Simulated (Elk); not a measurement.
# Does BaFeO3 carry moments in Elk?, part 2 of 2

Aim: find out whether BaFeO3 carries moments when they start parallel, and what they gain.

Elk 11.2.3 (patched build); PBE with U = 4.50 eV on Fe d; all-electron APW+lo, Dirac cores, scalar-relativistic bands.

So far. Step 2 (Order 1, typed as ferro +): After 26 cycles the largest moment stands at 3.82 μB.

## (3) Start 2: no spin polarisation

This run holds no moments, which gives a state to set the others against.

Contents of elk.in:

```
tasks
  0

xctype
  20

rgkmax
  7.0

nempty
  12

swidth
  0.001837

epsengy
  1e-05

maxscl
  100

lmaxi
  3

lmaxo
  10

lmaxapw
  10

sppath
  './'

avec
  7.46737877574 0.00000000000 0.00000000000
  0.00000000000 7.46737877574 0.00000000000
  0.00000000000 0.00000000000 7.46737877574

atoms
  3
  'Ba.in'
  1
  0.0000000000 0.0000000000 0.0000000000   0.000000 0.000000 0.000000
  'Fe.in'
  1
  0.5000000000 0.5000000000 0.5000000000   0.000000 0.000000 0.000000
  'O.in'
  3
  0.0000000000 0.5000000000 0.5000000000   0.000000 0.000000 0.000000
  0.5000000000 0.0000000000 0.5000000000   0.000000 0.000000 0.000000
  0.5000000000 0.5000000000 0.0000000000   0.000000 0.000000 0.000000

ngridk
  6 6 6

dft+u
  1 1
  2 2 0.165372 0.000000
```

Launch:

```sh
$ OMP_NUM_THREADS=4 elk
```

Numbers of over 12 decimals in the logs are rounded to 6 here.

The log of the run:

```text
┌─────────────────────────┐
│ Elk code version 11.2.3 │
└─────────────────────────┘

All units are atomic (Hartree, Bohr, etc.)

┌─────────────────────────────────────────────────┐
│ Ground-state run starting from atomic densities │
└─────────────────────────────────────────────────┘

Lattice vectors :
   7.467378776       0.000000000       0.000000000
   0.000000000       7.467378776       0.000000000
   0.000000000       0.000000000       7.467378776

Species : 1 (Ba)
 parameters loaded from : Ba.in
 name : barium
 nuclear charge    :   -56.00000000
 electronic charge :    56.00000000
 atomic mass :    250331.8071
 muffin-tin radius :    2.800000000
 number of radial points in muffin-tin :   1393
 inner part over the whole radius :   0.9950032293E-02
 number on inner part of muffin-tin    :    996
 approximate nuclear radius :   0.9171481901E-04
 number of mesh points to nuclear radius :    504
 atomic positions (lattice), magnetic fields (Cartesian) :
  1 :   0.00000000  0.00000000  0.00000000    0.00000000  0.00000000  0.00000000

Species : 2 (Fe)
 parameters loaded from : Fe.in
 name : iron
 nuclear charge    :   -26.00000000
 electronic charge :    26.00000000
 atomic mass :    101799.2075
 muffin-tin radius :    2.104965364
 number of radial points in muffin-tin :    993
 inner part over the whole radius :   0.9970748277E-02
 number on inner part of muffin-tin    :    698
 approximate nuclear radius :   0.7160107270E-04
 number of mesh points to nuclear radius :    334
 atomic positions (lattice), magnetic fields (Cartesian) :
  1 :   0.50000000  0.50000000  0.50000000    0.00000000  0.00000000  0.00000000

Species : 3 (O)
 parameters loaded from : O.in
 name : oxygen
 nuclear charge    :   -8.000000000
 electronic charge :    8.000000000
 atomic mass :    29165.12205
 muffin-tin radius :    1.578724023
 number of radial points in muffin-tin :    593
 inner part over the whole radius :   0.9875172537E-02
 number on inner part of muffin-tin    :    406
 approximate nuclear radius :   0.5115538663E-04
 number of mesh points to nuclear radius :    174
 atomic positions (lattice), magnetic fields (Cartesian) :
  1 :   0.00000000  0.50000000  0.50000000    0.00000000  0.00000000  0.00000000
  2 :   0.50000000  0.00000000  0.50000000    0.00000000  0.00000000  0.00000000
  3 :   0.50000000  0.50000000  0.00000000    0.00000000  0.00000000  0.00000000

Total number of atoms per unit cell :    5
Total muffin-tin volume :    180.4662274
 ratio of muffin-tin to unit cell volume :   0.4334024844

Spin treatment :
 spin-unpolarised

Number of Bravais lattice symmetries :   48
Number of crystal symmetries         :   48
Crystal has inversion symmetry
Real symmetric eigensolver will be used

k-point grid :      6     6     6
k-point offset :    0.000000000       0.000000000       0.000000000
k-point set is reduced with full crystal symmetry group
Total number of k-points :       20

Muffin-tin radius times maximum |G+k| :    7.000000000
 using average radius
Maximum |G+k| for APW functions       :    3.630277054
Maximum (1/2)|G+k|²                   :    6.589455743
Maximum |G| for potential and density :    12.00000000
Constant for pseudocharge density :    8
 order of it for each species :   15  15  15
 order of it for pair densities of each species (exact exchange by exxq0 0: 19) :   15  12   5
Radial integration step length :    1

G-vector grid sizes :     30    30    30
Number of G-vectors :    12149

Maximum angular momentum used for
 APW functions            :   10
 outer part of muffin-tin :   10
 inner part of muffin-tin :    3

Number of empty states         :     60
Total number of valence states :     88
Total number of core states    :     52

Third-order local-orbitals added for an l without core states : T
Total number of local-orbitals :     65

Exchange-correlation functional :     20     0     0
 Perdew-Burke-Ernzerhof, Phys. Rev. Lett. 77, 3865 (1996)
 gradient requirement :    1
 generalised gradient approximation (GGA)

DFT+U calculation
 fully localised limit (FLL)
 see Phys. Rev. B 52, R5467 (1995)
 species : 2 (Fe), l = 2, U =   0.16537200, J =   0.00000000

Smearing type :    3
 Fermi-Dirac
Smearing width :   0.1837000000E-02
Effective electronic temperature (K) :    580.0787206

Mixing type :    3
 Broyden mixing, J. Phys. A: Math. Gen. 17, L317 (1984)

Kohn-Sham potential initialised from atomic data

┌──────────────────────────────┐
│ Self-consistent loop started │
└──────────────────────────────┘

┌─────────────────┐
│ Loop number : 1 │
└─────────────────┘

Energies :
 Fermi                       :     0.161036
 sum of occupied eigenvalues :     -5865.3606311787
 electron kinetic            :      10196.152736420
 core electron kinetic       :      9748.6182893137
 Coulomb                     :     -19555.172783694
 Coulomb potential           :     -15700.631620366
 nuclear-nuclear             :     -1044.8784146535
 electron-nuclear            :     -21341.490564899
 Hartree                     :      2831.1961958582
 Madelung                    :     -11704.856973511
 xc potential                :     -360.88174723251
 exchange                    :     -274.49203016594
 correlation                 :     -5.075846
 DFT+U                       :     0.199447
 electron entropic           :    -0.21706990245166E-02
 total energy                :     -9638.3906468909

Density of states at Fermi energy :    194.7594516
 (states/Hartree/unit cell)

Estimated indirect band gap :   0.1969409288E-02
 from k-point 9 to k-point 7
Estimated direct band gap   :   0.2260003115E-02
 at k-point 7

Charges :
 core                        :    52.00000000
 valence                     :    54.00000000
 interstitial                :    6.873739732
 muffin-tins (core leakage)
  species : 1 (Ba)
   atom 1                    :    53.66652147     (  0.5223634936E-05)
  species : 2 (Fe)
   atom 1                    :    22.85633144     ( -0.2182831409E-06)
  species : 3 (O)
   atom 1                    :    7.534469119     ( -0.1298781491E-06)
   atom 2                    :    7.534469119     ( -0.1298781491E-06)
   atom 3                    :    7.534469119     ( -0.1298781491E-06)
 total in muffin-tins        :    99.12626027
 total calculated charge     :    105.9999969
 total charge                :    106.0000000
 error                       :   0.3108478097E-05

[... earlier loops left out ...]

┌──────────────────┐
│ Loop number : 33 │
└──────────────────┘

Energies :
 Fermi                       :     0.254889
 sum of occupied eigenvalues :     -5850.4770795050
 electron kinetic            :      10203.295220057
 core electron kinetic       :      9748.0569533694
 Coulomb                     :     -19561.578939234
 Coulomb potential           :     -15689.190234991
 nuclear-nuclear             :     -1044.8784146535
 electron-nuclear            :     -21365.430036752
 Hartree                     :      2848.7295121713
 Madelung                    :     -11716.983821738
 xc potential                :     -364.58206457075
 exchange                    :     -274.78525221605
 correlation                 :     -5.097365
 DFT+U                       :     0.319710
 electron entropic           :    -0.28011006650904E-02
 total energy                :     -9637.8494280958

Density of states at Fermi energy :    261.4805629
 (states/Hartree/unit cell)

Estimated indirect band gap :   0.3095875198E-03
 from k-point 12 to k-point 16
Estimated direct band gap   :   0.7643507067E-02
 at k-point 16

Charges :
 core                        :    52.00000000
 valence                     :    54.00000000
 interstitial                :    6.917235365
 muffin-tins (core leakage)
  species : 1 (Ba)
   atom 1                    :    53.79237320     (  0.5084598293E-05)
  species : 2 (Fe)
   atom 1                    :    24.20978323     ( -0.2182835104E-06)
  species : 3 (O)
   atom 1                    :    7.026869404     ( -0.1265116025E-06)
   atom 2                    :    7.026869404     ( -0.1265116025E-06)
   atom 3                    :    7.026869404     ( -0.1265116025E-06)
 total in muffin-tins        :    99.08276464
 total calculated charge     :    105.9999943
 total charge                :    106.0000000
 error                       :   0.5728470427E-05

┌──────────────────────────────┐
│ Self-consistent loop stopped │
└──────────────────────────────┘

Wrote STATE.OUT
```

Run time: 2.9 min. Hardware: 4 threads of Arm Neoverse V1, shared host; peak memory 0.79 GiB; 11 min of CPU time.

Read from the output:

* density of states at the Fermi level: 9.609 states/eV/cell
* final state: non-magnetic (no spin polarisation)

It lies 2759 meV a seeded atom over the first start.

## (4) The states side by side

These are free energies at a smearing of 0.05 eV, so its entropy term is in the differences. They are divided by the number of seeded atoms, so that cells of unlike size compare.

Orders:

| start | final state | typed order kept | energy over the lowest (meV a seeded atom) | largest sphere moment (μB) | net moment (μB a primitive cell) | DOS at the Fermi level (states/eV a primitive cell) | mesh matched | CPU time (s) |
| --- | --- | --- | --- | --- | --- | --- | --- | --- |
| ferro + | ferromagnetic | yes | 0 | 3.82 | 4.078 | 1.255 | yes | 2065 |
| no spin polarisation | non-magnetic | - | 2759 | 0 | 0 | 9.609 | yes | 665.4 |

## (5) What came out

| Property | Result |
| --- | --- |
| lower run | with moments |
| largest site moment | 3.82 μB |
| run without spin seeds, over the lowest | 2759 meV a seeded atom |

What this shows: The crystal holds moments, up to 3.82 μB, and gains 2759 meV a seeded atom by them. Under a U a spinless open shell is left with part-filled orbitals, which the U penalises, so its energy is no clean measure of what the moments gain. No antiferromagnetic order was tried, so the session says nothing on how the moments order. Under a U a part-filled d shell can order its orbitals; no such lower state was searched for, and the cell's symmetry can forbid it.

[Logs and program files are shortened in this print: banners, set-up blocks, solver, clock and traceback lines can be left out without a mark of their own.]

[Logs are printed without paths, hosts, clocks, repeated set-up lines and the standing remarks that a program may print on its own settings, such as how far it seeks lower states.]

[Hosts, paths, dates, database ids (printed as entryN), source tags and the programs' standing remarks are cut or masked in the printed files.]

[Where a cell is said to come from a database of computed structures, the database is the Materials Project.]
